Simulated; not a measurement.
# Se_N (−1) in a 126-atom cell of Si3N4 (P6_3/m)

Wanted: the geometry of Se_N at charge −1 in Si3N4 (P6_3/m), and the states that it brings. We take a cell of 126 host atoms with 1 N taken out and 1 Se put in.

Calculated with an electronic-structure code; plane-wave PAW DFT, PBEsol; relaxation and single points of a defect supercell at fixed charge in a uniform background.

### Step 1. The structure

The cell holds 126 atoms: 54 Si, 71 N and 1 Se. Its edges and angles: a = 13.206 Å, b = 13.206 Å, c = 8.731 Å, α = 90.0°, β = 90.0°, γ = 120.0°. It derives from Si3N4 (space group P6_3/m). Nearest the centre at fractional (0.576, 0.453, 0.583): Se83 at 0.00 Å, Si101 at 1.74 Å, Si59 at 1.74 Å, Si56 at 1.74 Å, N62 at 2.78 Å, N123 at 2.82 Å, N81 at 2.82 Å, N116 at 2.82 Å. The cell carries charge −1.

The host's dielectric constants go in as inputs: (4.29, 4.29, 4.37) for the electrons alone, (8.29, 8.29, 8.25) with the ions, from a response run on this crystal (DFPT, PBEsol) at that run's own cell.

The cell's shortest repeat is 8.7 Å.

### Step 2. Geometry, PBEsol

Random displacements of about 0.05 Å break the site symmetry at the start, so that the relaxation can reach a distorted minimum if there is one. Forces are taken at one point at (¼, ¼, ¼). The cell holds 1 electron more than the neutral one, with a uniform background that keeps it neutral on the whole.

qm1.relax/input.yaml

```yaml
crystal:
  lattice:
    - [11.43668588, 6.60297367, 0.0]
    - [-11.43668588, 6.60297367, 0.0]
    - [0.0, 0.0, 8.73076733]
  atoms:
    - { symbol: Si, position: [0.01950046, 0.80655545, 0.25] }
    - { symbol: Si, position: [0.3528338, 0.47322211, 0.25] }
    - { symbol: Si, position: [0.68616713, 0.13988878, 0.25] }
    - { symbol: Si, position: [0.21294502, 0.01950046, 0.08333333] }
    - { symbol: Si, position: [0.54627835, 0.68616713, 0.08333333] }
    - { symbol: Si, position: [0.87961168, 0.3528338, 0.08333333] }
    - { symbol: Si, position: [0.13988878, 0.45372165, 0.08333333] }
    - { symbol: Si, position: [0.47322211, 0.12038832, 0.08333333] }
    - { symbol: Si, position: [0.80655545, 0.78705498, 0.08333333] }
    - { symbol: Si, position: [0.19344455, 0.21294502, 0.25] }
    - { symbol: Si, position: [0.52677789, 0.87961168, 0.25] }
    - { symbol: Si, position: [0.86011122, 0.54627835, 0.25] }
    - { symbol: Si, position: [0.12038832, 0.6471662, 0.25] }
    - { symbol: Si, position: [0.45372165, 0.31383287, 0.25] }
    - { symbol: Si, position: [0.78705498, 0.98049954, 0.25] }
    - { symbol: Si, position: [0.31383287, 0.86011122, 0.08333333] }
    - { symbol: Si, position: [0.6471662, 0.52677789, 0.08333333] }
    - { symbol: Si, position: [0.98049954, 0.19344455, 0.08333333] }
    - { symbol: "N", position: [0.0, 0.66666667, 0.25] }
    - { symbol: "N", position: [0.33333333, 0.33333333, 0.25] }
    - { symbol: "N", position: [0.66666667, 0.0, 0.25] }
    - { symbol: "N", position: [0.0, 0.33333333, 0.08333333] }
    - { symbol: "N", position: [0.33333333, 0.0, 0.08333333] }
    - { symbol: "N", position: [0.66666667, 0.66666667, 0.08333333] }
    - { symbol: "N", position: [0.21345843, 0.45653274, 0.25] }
    - { symbol: "N", position: [0.54679176, 0.12319941, 0.25] }
    - { symbol: "N", position: [0.8801251, 0.78986608, 0.25] }
    - { symbol: "N", position: [0.09025902, 0.8801251, 0.08333333] }
    - { symbol: "N", position: [0.42359235, 0.54679176, 0.08333333] }
    - { symbol: "N", position: [0.75692569, 0.21345843, 0.08333333] }
    - { symbol: "N", position: [0.12319941, 0.57640765, 0.08333333] }
    - { symbol: "N", position: [0.45653274, 0.24307431, 0.08333333] }
    - { symbol: "N", position: [0.78986608, 0.90974098, 0.08333333] }
    - { symbol: "N", position: [0.21013392, 0.09025902, 0.25] }
    - { symbol: "N", position: [0.54346726, 0.75692569, 0.25] }
    - { symbol: "N", position: [0.87680059, 0.42359235, 0.25] }
    - { symbol: "N", position: [0.1198749, 0.21013392, 0.08333333] }
    - { symbol: "N", position: [0.45320824, 0.87680059, 0.08333333] }
    - { symbol: "N", position: [0.78654157, 0.54346726, 0.08333333] }
    - { symbol: "N", position: [0.24307431, 0.78654157, 0.25] }
    - { symbol: "N", position: [0.57640765, 0.45320824, 0.25] }
    - { symbol: "N", position: [0.90974098, 0.1198749, 0.25] }
    - { symbol: Si, position: [0.01950046, 0.80655545, 0.58333333] }
    - { symbol: Si, position: [0.3528338, 0.47322211, 0.58333333] }
    - { symbol: Si, position: [0.68616713, 0.13988878, 0.58333333] }
    - { symbol: Si, position: [0.21294502, 0.01950046, 0.41666667] }
    - { symbol: Si, position: [0.54627835, 0.68616713, 0.41666667] }
    - { symbol: Si, position: [0.87961168, 0.3528338, 0.41666667] }
    - { symbol: Si, position: [0.13988878, 0.45372165, 0.41666667] }
    - { symbol: Si, position: [0.47322211, 0.12038832, 0.41666667] }
    - { symbol: Si, position: [0.80655545, 0.78705498, 0.41666667] }
    - { symbol: Si, position: [0.19344455, 0.21294502, 0.58333333] }
    - { symbol: Si, position: [0.52677789, 0.87961168, 0.58333333] }
    - { symbol: Si, position: [0.86011122, 0.54627835, 0.58333333] }
    - { symbol: Si, position: [0.12038832, 0.6471662, 0.58333333] }
    - { symbol: Si, position: [0.45372165, 0.31383287, 0.58333333] }
    - { symbol: Si, position: [0.78705498, 0.98049954, 0.58333333] }
    - { symbol: Si, position: [0.31383287, 0.86011122, 0.41666667] }
    - { symbol: Si, position: [0.6471662, 0.52677789, 0.41666667] }
    - { symbol: Si, position: [0.98049954, 0.19344455, 0.41666667] }
    - { symbol: "N", position: [0.0, 0.66666667, 0.58333333] }
    - { symbol: "N", position: [0.33333333, 0.33333333, 0.58333333] }
    - { symbol: "N", position: [0.66666667, 0.0, 0.58333333] }
    - { symbol: "N", position: [0.0, 0.33333333, 0.41666667] }
    - { symbol: "N", position: [0.33333333, 0.0, 0.41666667] }
    - { symbol: "N", position: [0.66666667, 0.66666667, 0.41666667] }
    - { symbol: "N", position: [0.21345843, 0.45653274, 0.58333333] }
    - { symbol: "N", position: [0.54679176, 0.12319941, 0.58333333] }
    - { symbol: "N", position: [0.8801251, 0.78986608, 0.58333333] }
    - { symbol: "N", position: [0.09025902, 0.8801251, 0.41666667] }
    - { symbol: "N", position: [0.42359235, 0.54679176, 0.41666667] }
    - { symbol: "N", position: [0.75692569, 0.21345843, 0.41666667] }
    - { symbol: "N", position: [0.12319941, 0.57640765, 0.41666667] }
    - { symbol: "N", position: [0.45653274, 0.24307431, 0.41666667] }
    - { symbol: "N", position: [0.78986608, 0.90974098, 0.41666667] }
    - { symbol: "N", position: [0.21013392, 0.09025902, 0.58333333] }
    - { symbol: "N", position: [0.54346726, 0.75692569, 0.58333333] }
    - { symbol: "N", position: [0.87680059, 0.42359235, 0.58333333] }
    - { symbol: "N", position: [0.1198749, 0.21013392, 0.41666667] }
    - { symbol: "N", position: [0.45320824, 0.87680059, 0.41666667] }
    - { symbol: "N", position: [0.78654157, 0.54346726, 0.41666667] }
    - { symbol: "N", position: [0.24307431, 0.78654157, 0.58333333] }
    - { symbol: Se, position: [0.57640765, 0.45320824, 0.58333333] }
    - { symbol: "N", position: [0.90974098, 0.1198749, 0.58333333] }
    - { symbol: Si, position: [0.01950046, 0.80655545, 0.91666667] }
    - { symbol: Si, position: [0.3528338, 0.47322211, 0.91666667] }
    - { symbol: Si, position: [0.68616713, 0.13988878, 0.91666667] }
    - { symbol: Si, position: [0.21294502, 0.01950046, 0.75] }
    - { symbol: Si, position: [0.54627835, 0.68616713, 0.75] }
    - { symbol: Si, position: [0.87961168, 0.3528338, 0.75] }
    - { symbol: Si, position: [0.13988878, 0.45372165, 0.75] }
    - { symbol: Si, position: [0.47322211, 0.12038832, 0.75] }
    - { symbol: Si, position: [0.80655545, 0.78705498, 0.75] }
    - { symbol: Si, position: [0.19344455, 0.21294502, 0.91666667] }
    - { symbol: Si, position: [0.52677789, 0.87961168, 0.91666667] }
    - { symbol: Si, position: [0.86011122, 0.54627835, 0.91666667] }
    - { symbol: Si, position: [0.12038832, 0.6471662, 0.91666667] }
    - { symbol: Si, position: [0.45372165, 0.31383287, 0.91666667] }
    - { symbol: Si, position: [0.78705498, 0.98049954, 0.91666667] }
    - { symbol: Si, position: [0.31383287, 0.86011122, 0.75] }
    - { symbol: Si, position: [0.6471662, 0.52677789, 0.75] }
    - { symbol: Si, position: [0.98049954, 0.19344455, 0.75] }
    - { symbol: "N", position: [0.0, 0.66666667, 0.91666667] }
    - { symbol: "N", position: [0.33333333, 0.33333333, 0.91666667] }
    - { symbol: "N", position: [0.66666667, 0.0, 0.91666667] }
    - { symbol: "N", position: [0.0, 0.33333333, 0.75] }
    - { symbol: "N", position: [0.33333333, 0.0, 0.75] }
    - { symbol: "N", position: [0.66666667, 0.66666667, 0.75] }
    - { symbol: "N", position: [0.21345843, 0.45653274, 0.91666667] }
    - { symbol: "N", position: [0.54679176, 0.12319941, 0.91666667] }
    - { symbol: "N", position: [0.8801251, 0.78986608, 0.91666667] }
    - { symbol: "N", position: [0.09025902, 0.8801251, 0.75] }
    - { symbol: "N", position: [0.42359235, 0.54679176, 0.75] }
    - { symbol: "N", position: [0.75692569, 0.21345843, 0.75] }
    - { symbol: "N", position: [0.12319941, 0.57640765, 0.75] }
    - { symbol: "N", position: [0.45653274, 0.24307431, 0.75] }
    - { symbol: "N", position: [0.78986608, 0.90974098, 0.75] }
    - { symbol: "N", position: [0.21013392, 0.09025902, 0.91666667] }
    - { symbol: "N", position: [0.54346726, 0.75692569, 0.91666667] }
    - { symbol: "N", position: [0.87680059, 0.42359235, 0.91666667] }
    - { symbol: "N", position: [0.1198749, 0.21013392, 0.75] }
    - { symbol: "N", position: [0.45320824, 0.87680059, 0.75] }
    - { symbol: "N", position: [0.78654157, 0.54346726, 0.75] }
    - { symbol: "N", position: [0.24307431, 0.78654157, 0.91666667] }
    - { symbol: "N", position: [0.57640765, 0.45320824, 0.91666667] }
    - { symbol: "N", position: [0.90974098, 0.1198749, 0.91666667] }
  host:
    repeats: [1, 1, 3]
    atoms:
      - { symbol: Si, position: [0.01950046, 0.80655545, 0.75] }
      - { symbol: Si, position: [0.3528338, 0.47322211, 0.75] }
      # ... 40 more atoms of the perfect host
total_charge: -1
basis:
  ecutwfc: 420
  xc_grid: 2
hamiltonian:
  xc: pbesol
  pseudopotentials: { kind: paw, paw: { folder: soft_1 }, xc_functional: pbe }
kpoints:
  mp_grid: { grid: [1, 1, 1], shift: [0.25, 0.25, 0.25] }
scf:
  occupations: { method: fixed }
  max_iter: 80
output:
  forces: true
  charged_corrections:
    epsilon: [4.29, 4.29, 4.37]
    static_epsilon: [8.29, 8.29, 8.25]
    defect_position: [0.576408, 0.453208, 0.583333]
relax:
  f_tol: 0.02
  max_steps: 80
  random_displacement: { amplitude: 0.05, seed: 2008 }
checkpoint:
  write: "../qm1.relax.run"
  compress: false
  write_wavefunctions: true
  write_every: 100000
```

On the command line:

```bash
$ dft run input.yaml --threads 4 --pin off --max-ram 15073MiB --backend cpu --events-out ev --progress --plain --runs-dir out
```

Numbers of over 12 decimals in the logs are rounded to 6 here.

Log:

```text
[... repeated set-up lines and file paths are left out, and long positions are rounded to six places ...]
Engine: dft, aarch64-unknown-linux-gnu
Pseudopotentials: kind: paw
Pseudopotential: Si, paw, valence charge 4, recommended cutoff 420 eV (normal), soft_1/Si.paw
Pseudopotential: N, paw, valence charge 5, recommended cutoff 420 eV (normal), soft_1/N.paw
Pseudopotential: Se, paw, valence charge 16, recommended cutoff 420 eV (normal), soft_1/Se.paw
Functional definition: PBEsol
  exchange = pbesol_x
  correlation = pbesol_c
Crystal: 126 atoms, lattice volume = 1318.628 Å³
Basis set: ecut = 420 eV, 25805 PW (Γ), exchange–correlation on 180×180×120 points (8 copies of the dense FFT grid, shifted against one another)
Bands: 420, of which v1, the nominal top of the filled ones, is band 294 counted from 1 (293 counted from 0)
Symmetry: 1 space group operations
k-points: 1
Non-local potential: Si, projectors of the file, l = 0: 2, l = 1: 2, l = 2: 1
Non-local potential: N, projectors of the file, l = 0: 2, l = 1: 2, l = 2: 1
Non-local potential: Se, projectors of the file, l = 0: 2, l = 1: 2, l = 2: 3, l = 3: 1
PAW form: soft (Blöchl's): semilocal exchange-correlation on the pseudo side does not see the compensation charge
PAW frozen core: Si, regenerated for the run's functional, and the local potential with it (the file was generated under x = pbe(κ = 0.804, μ = 0.219515), c = pbe(β = 0.066725))
PAW frozen core: N, regenerated for the run's functional, and the local potential with it (the file was generated under x = pbe(κ = 0.804, μ = 0.219515), c = pbe(β = 0.066725))
PAW frozen core: Se, regenerated for the run's functional, and the local potential with it (the file was generated under x = pbe(κ = 0.804, μ = 0.219515), c = pbe(β = 0.066725))
PAW one-centre angular grid: Si, 110 points (default); XC on 64 Gauss nodes
PAW one-centre angular grid: N, 110 points (default); XC on 64 Gauss nodes
PAW one-centre angular grid: Se, 590 points (default); XC on 64 Gauss nodes
Initial density: superposition of atomic densities (chi_scale 0.1, normalization cell, long waves kept (reshape's long-wave potential 0.21 eV rms))
Initial wavefunctions: pseudopotential atomic-orbital guess
Functional: x = pbesol(κ = 0.804, μ = 0.123457), c = pbesol(β = 0.046)
SCF iter   1: F=—  HF=-66066.421278 eV  |F-HF|=—  |Δ(HF+E_count)|=         —  Δρ=1.45e-1  dr2=2.93e2  ethr=3.10e-3  ⟨swp⟩=7.0  Hψ=1658  notcnv=0  defer=123
preconditioner: auto → Resta (q_TF=auto, 2.385 Å⁻¹)  ε∞=3.6  [insulator: Δε(μ)=0.702 eV  Ē_g=15.325 eV  n_scr=282 (ndim 8)  ℏωp=24.6 eV  f_vac=0.010  ε∞_Penn≈3.6]
SCF iter   2: F=—  HF=-65977.365178 eV  |F-HF|=—  |Δ(HF+E_count)|=    8.91e1  Δρ=4.84e-2  dr2=1.90e1  ethr=3.10e-3  ⟨swp⟩=4.0  Hψ=957  notcnv=0  defer=122
SCF iter   3: F=—  HF=-65973.594419 eV  |F-HF|=—  |Δ(HF+E_count)|=    3.77e0  Δρ=2.30e-2  dr2=3.97e0  ethr=3.10e-3  ⟨swp⟩=3.0  Hψ=743  notcnv=0  defer=122
SCF iter   4: F=—  HF=-65972.996036 eV  |F-HF|=—  |Δ(HF+E_count)|=   5.98e-1  Δρ=4.00e-3  dr2=2.24e-1  ethr=6.75e-4  ⟨swp⟩=4.0  Hψ=725  notcnv=0  defer=124
SCF iter   5: F=—  HF=-65973.019565 eV  |F-HF|=—  |Δ(HF+E_count)|=   2.35e-2  Δρ=4.49e-3  dr2=3.13e-1  ethr=3.80e-5  ⟨swp⟩=4.0  Hψ=597  notcnv=0  defer=124
SCF iter   6: F=—  HF=-65973.021261 eV  |F-HF|=—  |Δ(HF+E_count)|=   1.70e-3  Δρ=1.58e-3  dr2=6.88e-2  ethr=3.80e-5  ⟨swp⟩=4.0  Hψ=593  notcnv=0  defer=124
SCF iter   7: F=—  HF=-65973.015286 eV  |F-HF|=—  |Δ(HF+E_count)|=   5.97e-3  Δρ=1.05e-3  dr2=2.27e-2  ethr=1.17e-5  ⟨swp⟩=4.0  Hψ=366  notcnv=0  defer=124
SCF iter   8: F=—  HF=-65973.017121 eV  |F-HF|=—  |Δ(HF+E_count)|=   1.84e-3  Δρ=3.48e-4  dr2=1.86e-3  ethr=3.87e-6  ⟨swp⟩=4.0  Hψ=521  notcnv=0  defer=124
SCF iter   9: F=—  HF=-65973.016884 eV  |F-HF|=—  |Δ(HF+E_count)|=   2.38e-4  Δρ=2.83e-4  dr2=1.40e-3  ethr=3.17e-7  ⟨swp⟩=2.0  Hψ=709  notcnv=0  defer=124
[...]
relax step  18: F+E_penalty+E_count = -65991.82559365 eV  Δ(F+E_penalty+E_count) = -1.358e-4 eV  max|allowed force component| = 1.184e-2 eV/Å  Δτ_max = 0.0030 Å  (4 SCF iters, dr2 threshold 4.04e-7 eV, accepted)
relax step  19: F+E_penalty+E_count = -65991.82559370 eV  Δ(F+E_penalty+E_count) = -5.180e-8 eV  max|allowed force component| = 1.180e-2 eV/Å  Δτ_max = 0.0000 Å  (3 SCF iters, accepted)
NSCF: frozen V_eff on 1 k-points
[...]
SCF converged after 3 iterations
Free energy (F): -65991.825594 eV
Harris-Foulkes:  -65991.825594 eV  (|F-HF|=3.93e-9)
Internal energy: -65991.825594 eV  (E = F + TS)
E sigma→0 (E₀):  -65991.825594 eV
Fermi energy:    10.835936 eV
--- Per-component energies (eV) ---
  E_band       = 203.792106
  E_kinetic    = 11981.574500
  E_local      = -20847.833506  (includes V_loc(G=0)·N_el)
  E_nonlocal   = 3294.443652
  E_hartree    = 7859.956279
  E_xc         = -7422.030983
  E_vxc        = -8175.859261  (∫ρ·V_xc dr)
  E_paw        = -37760.394084  (= ΣΔE_a)
  E_vpaw       = -1768.500945  (= ΣTr[D̂ρ^β])
  E_aug_tail   = 0.063550  (compensation charges beyond the density's cutoff)
  E_ewald      = -23102.312746
  E_core_change = 4.707745  (= ΣΔE_core)
  E_smearing   = -0.000000  (= −TS)
  E_closure    = 0.000000  (closes the sum)
  E_deformation_potential = -16.439081  (in the stress; not in F)
  Σ components = -65991.825594   (vs F -65991.825594, Δ=0.00e0)
--- Forces (eV/Å), atoms counted from 1 ---
  atom   1  Si     0.00012136     0.00092689     0.00146829
  atom   2  Si    -0.00020573    -0.00407200    -0.00133224
  [... 53 atoms left out ...]
  atom  56  Si    -0.00408070    -0.00739601    -0.00027006
  [... 2 atoms left out ...]
  atom  59  Si     0.00159588     0.00670918    -0.01180023
  [... 2 atoms left out ...]
  atom  62  N      0.00649076    -0.00410357    -0.00050214
  [... 11 atoms left out ...]
  atom  74  N     -0.00485382     0.00485495     0.00693716
  [... 6 atoms left out ...]
  atom  81  N      0.00402922    -0.00043290     0.00105310
  [... 1 atom left out ...]
  atom  83  Se     0.00101165    -0.00474292    -0.00378832
  [... 17 atoms left out ...]
  atom 101  Si     0.00068832    -0.00641708     0.00319573
  [... 6 atoms left out ...]
  atom 108  N     -0.00062275     0.00225057     0.00056807
  [... 7 atoms left out ...]
  atom 116  N     -0.00190196     0.00243431    -0.00519096
  [... 6 atoms left out ...]
  atom 123  N     -0.00142481    -0.00209418     0.00201203
  [... 3 atoms left out ...]
  max |Σ_I F_I| component: 3.18e-5 eV/Å
--- Charged-cell corrections in eV (Makov–Payne, q = -1.000 e, ε = [8.290, 8.290, 8.250]) ---
  F (periodic)     = -65991.825594  (uncorrected; the corrections below are reported, never added to it)
  E_corr1          = +0.218289  (monopole, q²α_M/2ε̄L, of the cell on which ε is isotropic)
  F Makov-Payne    = -65991.607304  (F + E_corr1; no measured alignment; for a localised charge, not one spread in a band: unchecked)
  no potential alignment in this run, which stands beside a crystal: run the host's input off dft write-host-input, and read the two finished runs by dft place-levels (neither reads a slab, a wire or a sheet, whose cell leaves a vacuum)
--- Band table (eV) ---
  k-point 0: bands = ["-38.0682", "-38.0660", "-37.9813", "-37.9485", [... 412 left out ...] "17.2493", "17.2722", "17.2918", "17.3214"]
--- Relaxed structure (19 steps of the walk, 18 accepted, 0 SCFs on fresh bases) ---
  F+E_penalty+E_count = -65991.82559370 eV   max|allowed force component| = 1.180e-2 eV/Å
  atoms:
    - { symbol: Si, position: [0.020397, 0.808745, 0.250029] }
    - { symbol: Si, position: [0.352722, 0.471462, 0.250469] }
    [... 53 atoms left out ...]
    - { symbol: Si, position: [0.418181, 0.280568, 0.586579] }
    [... 2 atoms left out ...]
    - { symbol: Si, position: [0.675924, 0.551856, 0.355197] }
    [... 2 atoms left out ...]
    - { symbol: N, position: [0.320872, 0.328782, 0.584617] }
    [... 11 atoms left out ...]
    - { symbol: N, position: [0.432042, 0.223235, 0.413866] }
    [... 6 atoms left out ...]
    - { symbol: N, position: [0.803045, 0.555174, 0.420981] }
    [... 1 atom left out ...]
    - { symbol: Se, position: [0.597826, 0.426156, 0.571118] }
    [... 17 atoms left out ...]
    - { symbol: Si, position: [0.659685, 0.535898, 0.776723] }
    [... 6 atoms left out ...]
    - { symbol: N, position: [0.669289, 0.670024, 0.752607] }
    [... 7 atoms left out ...]
    - { symbol: N, position: [0.439918, 0.230435, 0.760264] }
    [... 6 atoms left out ...]
    - { symbol: N, position: [0.800274, 0.557957, 0.754857] }
    [... 3 atoms left out ...]
```

Run time: 10 min. Hardware: 4 threads of Arm Neoverse V1, shared host; peak memory 3.1 GiB.

The steps of the relaxation:

```csv
step,energy less that of the first step (eV),largest force component (eV/Å)
1,0.0000,21.2806
2,-10.5608,8.2516
3,-15.6831,3.3208
4,-17.0701,1.3460
5,-17.4801,0.6869
6,-17.6782,1.1434
7,-17.7714,0.7545
8,-18.1205,2.1084
9,-16.8802,6.6771
10,-18.5297,1.6482
11,-18.6741,1.7659
12,-18.7742,0.2096
13,-18.7891,0.1720
14,-18.8028,0.1064
15,-18.8057,0.0695
16,-18.8081,0.0422
17,-18.8085,0.0331
18,-18.8086,0.0118
19,-18.8086,0.0118
```

Relaxation step 9 was tried and not accepted.

The atoms that moved most (Å, from the sites as typed, ahead of the random displacement, the mean shift of all atoms taken out):

```csv
atom,dx,dy,dz,length
Si59,0.045,0.353,-0.539,0.646
Se83,0.557,-0.039,-0.109,0.569
Si56,-0.024,-0.457,0.026,0.458
N74,-0.051,-0.295,-0.027,0.301
Si101,0.041,0.141,0.231,0.273
Si17,0.084,0.130,0.206,0.258
N41,-0.085,-0.202,-0.019,0.221
N116,-0.043,-0.195,0.087,0.218
```

The largest force component ends at 0.0118 eV/Å, within the tolerance of 0.02 eV/Å. The energy fell by 18.81 eV, counted from the randomly displaced start.

Neighbours of Se83 at the end:

```csv
atom,distance (Å)
Si56,2.187
Si101,2.192
Si59,2.379
N81,2.711
N74,2.827
N123,2.846
N116,2.892
N41,2.896
```

Among the atoms that came to bonding distance: Si59–Si17 2.18 Å (from 2.91).

[end of part 1 of 2]

[Logs are printed without paths, hosts, clocks, repeated set-up lines and the standing remarks that a program may print on its own settings, such as how far it seeks lower states.]

[Hosts, paths, dates, database ids (printed as entryN), source tags and the programs' standing remarks are cut or masked in the printed files.]

[A defect's name tells the site on which it was built; relaxed atoms can leave that site.]

[For some hosts the program warned that the k-mesh of the response run may be too coarse for force constants and the static dielectric constant; such warnings are not shown here.]
